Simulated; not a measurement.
# Lattice dynamics of KCaF3 (Pm-3m)

How does KCaF3 (Pm-3m) vibrate, and is this structure a minimum?

Main program and level: unnamed code; DFT PBEsol, scalar-relativistic, plane waves, PAW; PAW set soft_1.

Most raw output is cut from this account.

### Step 1. The structure

The structure is cubic, space group Pm-3m (No. 221). The conventional cell has a = 4.482 Å, b = 4.482 Å, c = 4.482 Å, α = 90.00°, β = 90.00°, γ = 90.00°. K has 12 F at 3.17 Å nearest. Ca has 6 F at 2.24 Å nearest. Nearest to F lie 2 Ca at 2.24 Å and 4 K at 3.17 Å. Farther neighbours and most contacts between anions are not listed.

### Step 2. Relaxation

The cell and atoms are relaxed, since residual forces and stress would shift the frequencies.

input.yaml reads:

```yaml
crystal:
  lattice:
    - [4.481726, 0.0, 0.0]
    - [0.0, 4.481726, 0.0]
    - [0.0, 0.0, 4.481726]
  atoms:
    - { symbol: K, position: [0.5, 0.5, 0.5] }
    - { symbol: Ca, position: [0.0, 0.0, 0.0] }
    - { symbol: F, position: [0.0, 0.5, 0.0] }
    - { symbol: F, position: [0.0, 0.0, 0.5] }
    - { symbol: F, position: [0.5, 0.0, 0.0] }
kpoints:
  mp_grid: { grid: [6, 6, 6] }
hamiltonian:
  xc: pbesol
  pseudopotentials: { kind: paw, paw: { folder: soft_1 }, xc_functional: pbe }
scf:
  occupations: { method: gaussian, width: 0.02 }
output:
  forces: true
  stress: true
  eigenvalues: true
relax:
  adjacent_minimum: "off"
  f_tol: 0.005
  max_steps: 80
  cell: { stress_tol: 0.05 }
```

Launch:

```
$ dft run input.yaml --threads 4 --pin off --max-ram 10240MiB --backend cpu --events-out ev --progress --plain --runs-dir out
```

Run time: 5 s. Hardware: 4 threads of Arm Neoverse V1, shared host; peak memory 0.38 GiB; 18 s of CPU time.

Relaxation path:

```csv
step,energy less that of the first step (eV),largest force component (eV/Å),pressure (GPa),volume (Å³)
1,0.0000,0.0000,-2.36,90.02
2,-0.0358,0.0000,-0.54,86.68
3,-0.0387,0.0000,0.04,85.74
4*,-0.0343,0.0000,-0.09,85.74
5,-0.0346,0.0000,0.00,85.59
6*,-0.0343,0.0000,0.00,85.59
```

Relaxation steps marked * repeat the geometry before them on a plane-wave basis chosen anew for their cell, so energy and pressure can jump there.

The run keeps the 48 symmetry operations that it works with, so distortions that break them were not tested.

```csv
"conventional cell, symmetrised",before,after,change
a (Å),4.482,4.407,-1.7 %
b (Å),4.482,4.407,-1.7 %
c (Å),4.482,4.407,-1.7 %
volume (Å³/atom),18.00,17.12,-4.9 %
```

Final coordinates:

```cif
data_structure
_symmetry_space_group_name_H-M 'P 1'
_symmetry_Int_Tables_number 1
_cell_length_a 4.4070
_cell_length_b 4.4070
_cell_length_c 4.4070
_cell_angle_alpha 90.000
_cell_angle_beta 90.000
_cell_angle_gamma 90.000
_cell_volume 85.59
loop_
_atom_site_label
_atom_site_type_symbol
_atom_site_fract_x
_atom_site_fract_y
_atom_site_fract_z
_atom_site_occupancy
K1 K 0.50000 0.50000 0.50000 1
Ca2 Ca 0.00000 0.00000 0.00000 1
F3 F 0.00000 0.50000 0.00000 1
F4 F 0.00000 0.00000 0.50000 1
F5 F 0.50000 0.00000 0.00000 1
```

Numbers from this step:

```yaml
pressure: -0.002203 GPa
gap_on_the_k_mesh: 6.257 eV
volume_per_atom: 17.12 Å³
direct_gap_on_mesh: 6.405 eV
```

In this step the volume went from 18.00 to 17.12 Å³/atom.

### Step 3. Tight relaxation

Phonons need a cell at rest on their own settings, so the relaxation is repeated with tight tolerances on forces and stress on the k mesh and occupations of the first response run.

input.yaml, the sections that differ from step 2:

```yaml
crystal:
  lattice:
    - [4.4069609864, 0.0, 0.0]
    - [0.0, 4.4069609864, 0.0]
    - [0.0, 0.0, 4.4069609864]
  atoms:
    - { symbol: K, position: [0.5, 0.5, 0.5] }
    - { symbol: Ca, position: [0.0, 0.0, 0.0] }
    - { symbol: F, position: [0.0, 0.5, 0.0] }
    - { symbol: F, position: [0.0, 0.0, 0.5] }
    - { symbol: F, position: [0.5, 0.0, 0.0] }
kpoints:
  mp_grid: { grid: [8, 8, 8] }
scf:
  occupations: { method: fixed }
relax:
  adjacent_minimum: "off"
  f_tol: 0.001
  max_steps: 60
  cell: { stress_tol: 0.01 }
# hamiltonian, output: as in step 2
```

Run time: 3.1 s. Hardware: 4 threads; peak memory 0.4 GiB; 11 s of CPU time.

Little changed from the start: no atom moved by 0.005 Å and no cell edge by 0.1 %.

Numbers from this step:

| Property | Result |
| --- | --- |
| pressure | -0.001730 GPa |

The forces vanish by symmetry and the pressure is -0.002 GPa, within the tolerances set. The cell now holds 17.12 Å³/atom.

### Step 4. Zone-centre response

The zone centre comes first: it holds the modes that light can see, as far as symmetry allows. The response to a homogeneous field gives the Born charges and the dielectric tensor, and its change with displacement the Raman tensors.

Changes to input.yaml since step 3:

```diff
@@ -19,9 +19,7 @@
 output:
-  forces: true
-  stress: true
   eigenvalues: true
-relax:
-  adjacent_minimum: "off"
-  f_tol: 0.001
-  max_steps: 60
-  cell: { stress_tol: 0.01 }
+phonons:
+  method: dfpt
+  dielectric: true
+  rigid_motions: translations
+  raman: true
```

Run time: 2.8 min. Hardware: 4 threads; peak memory 1.5 GiB.

This step gave:

| Quantity | Value |
| --- | --- |
| sum-rule residual before enforcement | 8.66e-4 eV/Å² |
| miss of the charge sum rule | 2.80e-5 e |
| point group | m-3m |
| highest optical mode at the zone centre (no LO-TO term) | 421.5 cm⁻¹ |
| lowest optical zone-centre mode | -49.39 cm⁻¹ |
| mean high-frequency dielectric constant | 2.083 |
| largest Born charge (third of the trace) | 2.329 e |
| top of the zone-centre spectrum with the field | 511.1 cm⁻¹ |

Without the LO-TO term. Patterns of degenerate modes are one choice out of their space. The modes at Γ (shares of kinetic energy by element, %) (negative means imaginary):

```csv
mode,frequency (cm⁻¹),symmetry,K %,Ca %,F %
1,-49.4,T1u,62,1,37
2,-49.4,T1u,62,1,37
3,-49.4,T1u,62,1,37
4,0.0,acoustic,29,29,42
5,0.0,acoustic,29,29,42
6,0.0,acoustic,29,29,42
7,55.5,T2u,0,0,100
8,55.5,T2u,0,0,100
9,55.5,T2u,0,0,100
10,181.3,T1u,10,43,47
11,181.3,T1u,10,43,47
12,181.3,T1u,10,43,47
13,421.5,T1u,0,26,74
14,421.5,T1u,0,26,74
15,421.5,T1u,0,26,74
```

Displacements in mode 2 (-49.4 cm⁻¹), the largest set to 1:
```
K1  -0.22 -0.20  1.00
Ca2  0.03  0.03 -0.14
F3   0.17  0.04 -0.77
F4   0.17  0.15 -0.22
F5   0.05  0.15 -0.77
```

Displacements in mode 9 (55.5 cm⁻¹), the largest set to 1:
```
K1   0.00  0.00  0.00
Ca2  0.00  0.00  0.00
F3   0.00  0.00  1.00
F4   0.00 -0.16  0.00
F5   0.00  0.16 -1.00
```

Optical modes at the zone centre, without and with the macroscopic field of the longitudinal modes; each column is sorted by frequency, so a row need not hold one and the same mode. Modes with and without the field, by row:

```csv
rank among optical modes,no field (cm⁻¹),"q along (1, 0, 0) (cm⁻¹)"
1,-49.4,-49.4
2,-49.4,-49.4
3,-49.4,55.5
4,55.5,55.5
5,55.5,55.5
6,55.5,109.3
7,181.3,181.3
8,181.3,181.3
9,181.3,219.1
10,421.5,421.5
11,421.5,421.5
12,421.5,511.1
```

Born charge (rows field, columns displacement) (e), principal values of the symmetric part by kind of site:

```csv
atom,atoms with these values,low,middle,high,mean
K1,1,1.19,1.19,1.19,1.19
Ca2,1,2.33,2.33,2.33,2.33
F3,3,-1.69,-0.91,-0.91,-1.17
```

In full for K1:

```
1.19 0.00 0.00
0.00 1.19 0.00
0.00 0.00 1.19
```

High-frequency dielectric tensor:

```
2.08 0.00 0.00
0.00 2.08 0.00
0.00 0.00 2.08
```

Transverse modes; imaginary modes are left out. Infrared lines, with heights relative to the strongest:

```csv
position (cm⁻¹),label,relative intensity
56,T2u,0.0
181,T1u,21
422,T1u,100
```

Before it was imposed, the acoustic sum rule was missed by 8.7e-4 eV/Å² and the charge sum rule by 2.8e-5 e. Small misses are needed for a sound result but don't prove that mesh and cutoff are converged. The lowest optical mode is imaginary, 49.4i cm⁻¹, so the energy falls along it.

### Step 5. Response at finite wavevector

Stability and thermal properties need the whole zone. Linear response on a 4×4×4 q mesh gives force constants as far as a supercell of that size would, and the tensors from the zone-centre run are typed in so that the long-range dipole term is interpolated apart.

input.yaml, the sections that differ from step 4:

```yaml
phonons:
  method: dfpt
  qmesh: [4, 4, 4]
  temperatures: { t_max: 1000, t_step: 50 }
  qpath:
    path:
      - [[0.0, 0.0, 0.0], [0.0, 0.5, 0.0], [0.5, 0.5, 0.0], [0.0, 0.0, 0.0], [0.5, 0.5, 0.5], [0.0, 0.5, 0.0]]
      - [[0.5, 0.5, 0.5], [0.5, 0.5, 0.0]]
    npoints: 10
  non_analytic_term:
    high_frequency_dielectric_tensor: [[2.0829, 0.0, 0.0], [0.0, 2.0829, 0.0], [0.0, 0.0, 2.0829]]
    born_effective_charges:
      - { species: K, tensor: [[1.1857, 0.0, 0.0], [0.0, 1.1857, 0.0], [0.0, 0.0, 1.1857]] }
      - { species: Ca, tensor: [[2.3294, 0.0, 0.0], [0.0, 2.3294, 0.0], [0.0, 0.0, 2.3294]] }
      - { species: F, tensor: [[-0.9114, 0.0, 0.0], [0.0, -1.6924, 0.0], [0.0, 0.0, -0.9114]] }
      - { species: F, tensor: [[-0.9114, 0.0, 0.0], [0.0, -0.9114, 0.0], [0.0, 0.0, -1.6924]] }
      - { species: F, tensor: [[-1.6924, 0.0, 0.0], [0.0, -0.9114, 0.0], [0.0, 0.0, -0.9114]] }
    source: "zone-centre run at this cell"
# crystal, kpoints, hamiltonian, scf, output: as in step 4
```

Elapsed: 12 min, on 4 threads; peak memory 2.5 GiB; 47 min of CPU time.

Numbers from this step:

| Item | Value |
| --- | --- |
| sum-rule residual before enforcement | 8.75e-4 eV/Å² |
| lowest frequency on the path | -97.05 cm⁻¹ |
| highest frequency on the path or at a solved wavevector | 511.1 cm⁻¹ |
| lowest mode on the q mesh (acoustic modes at Γ apart) | -97.05 cm⁻¹ |

Frequencies (cm⁻¹) solved at each irreducible wavevector; negative means imaginary. Frequencies by wavevector, by row:

```csv
q in reciprocal lattice units,star,mode 1,mode 2,mode 3,mode 4,mode 13,mode 14,mode 15
0 0 0,1,-49.4,-49.4,-49.4,0,421.5,421.5,421.5
0 0 0.25,6,-42.8,-42.8,29.6,29.6,421.2,421.2,490.2
0 0 -0.5,3,-32.8,-32.8,27.2,27.2,421,421,448.7
0 0.25 0.25,12,-58.5,-32.2,-31.6,49.1,409.1,421,493.9
0 0.25 -0.5,12,-69.1,-33.6,-7,15.1,398.5,420.8,473.3
0 -0.5 -0.5,3,-95.8,-52.3,-52.3,35.2,383.6,420.5,470
0.25 0.25 0.25,8,-55.4,-52.4,-52.4,24.9,408.8,408.8,499.1
0.25 0.25 -0.5,12,-72.5,-63.9,-40.9,-29.9,394.5,408.5,487.5
0.25 -0.5 -0.5,6,-96.4,-68.7,-68.7,-7.2,383.4,402.4,485.5
-0.5 -0.5 -0.5,1,-97,-97,-97,-30.2,383.3,383.3,486.2
```

Interpolated from a 4×4×4 q mesh, with the LO-TO term (at Γ the limit along the path; where Γ stands inside the path, tables give the limit on arrival). The phonon branches at the labelled points (cm⁻¹):

```csv
point,branch 1,branch 2,branch 3,branch 4,branch 12,branch 13,branch 14,branch 15
Γ,-49,-49,0,0,219,422,422,511
halfway,-43,-43,30,30,270,421,421,490
X,-33,-33,27,27,348,421,421,449
halfway,-69,-34,-7,15,334,398,421,473
M,-96,-52,-52,35,319,384,420,470
halfway,-58,-32,-32,49,266,409,421,494
Γ,-49,-49,0,0,219,422,422,511
halfway,-55,-52,-52,25,262,409,409,499
R,-97,-97,-97,-30,303,383,383,486
halfway,-72,-64,-41,-30,323,394,408,488
X,-33,-33,27,27,348,421,421,449
jump to R,-97,-97,-97,-30,303,383,383,486
halfway,-96,-69,-69,-7,312,383,402,486
M,-96,-52,-52,35,319,384,420,470
```

The phonon density of states has structure finer than the step of the table below, so its rows give means over 25 cm⁻¹, whole bins alone (the curve runs from -97.5 to 512 cm⁻¹). Peaks (cm⁻¹: height): -47.5: 0.0767, -27.5: 0.0533, 42.5: 0.0532, 57.5: 0.0559, 177.5: 0.0481, 417.5: 0.104, 487.5: 0.0498.

Tetrahedra on a 16×16×16 mesh, mean over bins of 5 cm-1. Interpolated from a 4×4×4 q mesh. Table of phonon density of states by wavenumber; means over each step:

```csv
wavenumber (cm⁻¹),phonon density of states (1/cm⁻¹/cell)
-75,0.0234
-50,0.0541
-25,0.0355
0,0.0130
25,0.0275
50,0.0419
75,0.0328
100,0.0281
125,0.0323
150,0.0365
175,0.0449
200,0.0259
225,0.0126
250,0.0133
275,0.0146
300,0.0204
325,0.0144
350,0.00134
375,0.00344
400,0.0394
425,0.0371
450,8.5e-4
475,0.0213
500,0.0178
```

The partial phonon density of states has structure finer than the step of the table below, so its rows give means over 20 cm⁻¹, whole bins alone (the curve runs from -106 to 534 cm⁻¹). Peaks (cm⁻¹: height): Ca 183.9: 0.0121, 232.3: 0.0107, 264.5: 0.0129, 312.9: 0.0194, 417.6: 0.0195, 490.1: 0.00534; F -49.7: 0.0302, 51.0: 0.0286, 183.9: 0.0307, 417.6: 0.0577, 486.1: 0.0327; K -45.7: 0.0380, 22.8: 0.0160.

Phonopy on the run's constants, 13x13x13 mesh, Gaussian sigma 4.6 cm-1. Interpolated from a 4×4×4 q mesh. Table of partial phonon density of states by wavenumber; means over each step; values in 1/cm⁻¹/cell:

```csv
wavenumber (cm⁻¹),Ca,F,K
-80,3.1e-5,0.0212,7.7e-4
-60,7.9e-5,0.0247,0.0129
-40,2.0e-4,0.0232,0.0343
-20,1.4e-4,0.00839,0.0213
0,8.7e-5,0.00172,0.00374
20,9.2e-4,0.0124,0.0134
40,0.00331,0.0242,0.0126
60,0.00210,0.0252,0.0125
80,0.00201,0.0206,0.00857
100,0.00253,0.0172,0.00942
120,0.00453,0.0200,0.00685
140,0.00647,0.0224,0.00331
160,0.0109,0.0283,0.00270
180,0.0115,0.0301,0.00280
200,0.00766,0.0164,0.00164
220,0.00724,0.00421,5.1e-4
240,0.00728,0.00491,6.0e-4
260,0.00996,0.00508,4.7e-4
280,0.00967,0.00379,3.4e-4
300,0.0159,0.00328,5.0e-4
320,0.0153,0.00252,4.4e-4
340,0.00433,7.8e-4,6.6e-5
360,1.1e-4,3.0e-5,0
380,6.1e-4,0.00817,1.3e-6
400,0.00659,0.0326,1.0e-5
420,0.0128,0.0385,2.8e-6
440,1.9e-4,6.2e-4,1.1e-6
460,3.9e-4,0.00354,3.0e-5
480,0.00345,0.0242,1.4e-4
500,0.00349,0.0138,1.3e-4
520,1.7e-4,3.8e-4,5.6e-6
```

Symmetry leaves 10 wavevectors to solve. The lowest mode among them, the acoustic zeros apart, lies at q = (-0.5, -0.5, -0.5) and is imaginary, 97.0i cm⁻¹, so the energy falls along it.

### Step 6. Isotope substitution, element Ca, natural mass 40.078 amu

An isotope changes the mass and not the force constants, so no new electronic calculation is needed; the shifts show which modes move this element.

The same force constants with the mass of Ca changed from 40.078 to 47.953 u (phonopy, no LO-TO term). Both lists are sorted by frequency; levels can cross, so a row need not hold one and the same mode. Modes under 3 cm⁻¹ are left out. Isotope shifts, by row, the first 40 of 57 rows:

```csv
q,rank,natural mass (cm⁻¹),changed mass (cm⁻¹)
0 0 0,1,-49.39,-49.33
0 0 0,2,-49.39,-49.33
0 0 0,3,-49.39,-49.33
0 0 0,7,55.48,55.48
0 0 0,8,55.48,55.48
0 0 0,9,55.48,55.48
0 0 0,10,181.3,174.5
0 0 0,11,181.3,174.5
0 0 0,12,181.3,174.5
0 0 0,13,421.5,412.4
0 0 0,14,421.5,412.4
0 0 0,15,421.5,412.4
0 0 0.25,1,-42.83,-42.79
0 0 0.25,2,-42.83,-42.79
0 0 0.25,3,29.55,28.93
0 0 0.25,4,29.55,28.93
0 0 0.25,5,67.63,67.63
0 0 0.25,6,78.45,78.03
0 0 0.25,7,78.45,78.03
0 0 0.25,8,89.96,89.53
0 0 0.25,9,135.6,132.6
0 0 0.25,10,171.4,164.7
0 0 0.25,11,171.4,164.7
0 0 0.25,12,269.5,258.7
0 0 0.25,13,421.2,412.1
0 0 0.25,14,421.2,412.1
0 0 0.25,15,490.2,479.7
0 0 -0.5,1,-32.84,-32.84
0 0 -0.5,2,-32.84,-32.84
0 0 -0.5,3,27.24,26.75
0 0 -0.5,4,27.24,26.75
0 0 -0.5,5,77.66,77.66
0 0 -0.5,6,109.9,109.9
0 0 -0.5,7,109.9,109.9
0 0 -0.5,8,110.6,110.6
0 0 -0.5,9,147.7,145.5
0 0 -0.5,10,154.5,147
0 0 -0.5,11,154.5,147
0 0 -0.5,12,348.5,323.4
0 0 -0.5,13,421,411.8
```

A mode of this element alone would shift by -8.58 %. The highest zone-centre frequency without the field goes from 421.5 to 412.4 cm⁻¹ (-2.2 %).

### Step 7. Isotope substitution, element K, natural mass 39.0983 amu

The same for K, from 39.10 to 40.96 u.

The same force constants with the mass of K changed from 39.098 to 40.962 u (phonopy, no LO-TO term). Both lists are sorted by frequency; levels can cross, so a row need not hold one and the same mode. Modes under 3 cm⁻¹ are left out. Isotope shifts, by row, the first 40 of 57 rows:

```csv
q,rank,natural mass (cm⁻¹),changed mass (cm⁻¹)
0 0 0,1,-49.39,-48.69
0 0 0,2,-49.39,-48.69
0 0 0,3,-49.39,-48.69
0 0 0,7,55.48,55.48
0 0 0,8,55.48,55.48
0 0 0,9,55.48,55.48
0 0 0,10,181.3,180.9
0 0 0,11,181.3,180.9
0 0 0,12,181.3,180.9
0 0 0,13,421.5,421.5
0 0 0,14,421.5,421.5
0 0 0,15,421.5,421.5
0 0 0.25,1,-42.83,-42.16
0 0 0.25,2,-42.83,-42.16
0 0 0.25,3,29.55,29.43
0 0 0.25,4,29.55,29.43
0 0 0.25,5,67.63,67.63
0 0 0.25,6,78.45,78.3
0 0 0.25,7,78.45,78.3
0 0 0.25,8,89.96,88.36
0 0 0.25,9,135.6,134.9
0 0 0.25,10,171.4,171.1
0 0 0.25,11,171.4,171.1
0 0 0.25,12,269.5,269.5
0 0 0.25,13,421.2,421.2
0 0 0.25,14,421.2,421.2
0 0 0.25,15,490.2,490.1
0 0 -0.5,1,-32.84,-32.22
0 0 -0.5,2,-32.84,-32.22
0 0 -0.5,3,27.24,27.24
0 0 -0.5,4,27.24,27.24
0 0 -0.5,5,77.66,77.66
0 0 -0.5,6,109.9,108
0 0 -0.5,7,109.9,109.5
0 0 -0.5,8,110.6,109.5
0 0 -0.5,9,147.7,147.7
0 0 -0.5,10,154.5,154.5
0 0 -0.5,11,154.5,154.5
0 0 -0.5,12,348.5,348.5
0 0 -0.5,13,421,421
```

A mode of this element alone would shift by -2.30 %. The highest zone-centre frequency without the field goes from 421.5 to 421.5 cm⁻¹ (+0.0 %).

### Step 8. Summary of results

```json
{
  "space group after relaxation (within 0.01 Å)": "Pm-3m",
  "volume per atom": "17.1 Å³",
  "gap on the k-mesh": "6.26 eV",
  "highest optical mode at the zone centre (no LO-TO term)": "421 cm⁻¹",
  "top of the zone-centre spectrum with the field": "511 cm⁻¹",
  "lowest optical zone-centre mode": "-49.4 cm⁻¹",
  "mean high-frequency dielectric constant": "2.08",
  "largest Born charge (third of the trace)": "2.33 e",
  "lowest mode on the q mesh (acoustic modes at Γ apart)": "-97.0 cm⁻¹",
  "highest frequency on the path or at a solved wavevector": "511 cm⁻¹",
  "imaginary modes on the 4×4×4 q mesh": "yes"
}
```

In words: Modes are clearly imaginary (beyond 10i cm⁻¹) at 10 of the 10 irreducible wavevectors, most at q = (-0.5, -0.5, -0.5) (97.0i cm⁻¹), so this structure is not a minimum of the energy. Without the field, the optical modes at Γ span -49 to 421 cm⁻¹ (negative means imaginary). The highest mode in this list at Γ, 421.5 cm⁻¹, is mostly motion of F (74 % of the kinetic energy). With the macroscopic field of the longitudinal modes the top of the zone-centre spectrum lies at 511 cm⁻¹, against 421 cm⁻¹ without it. Among the real modes, the strongest infrared line is at 422 cm⁻¹. The PAW files were made for PBE and serve the other functionals too. These are harmonic frequencies at zero temperature: anharmonic shifts, linewidths and thermal expansion are left out.

[Logs are printed without paths, hosts, clocks, repeated set-up lines and the standing remarks that a program may print on its own settings, such as how far it seeks lower states.]

[Hosts, paths, dates, database ids (printed as entryN), source tags and the programs' standing remarks are cut or masked in the printed files.]
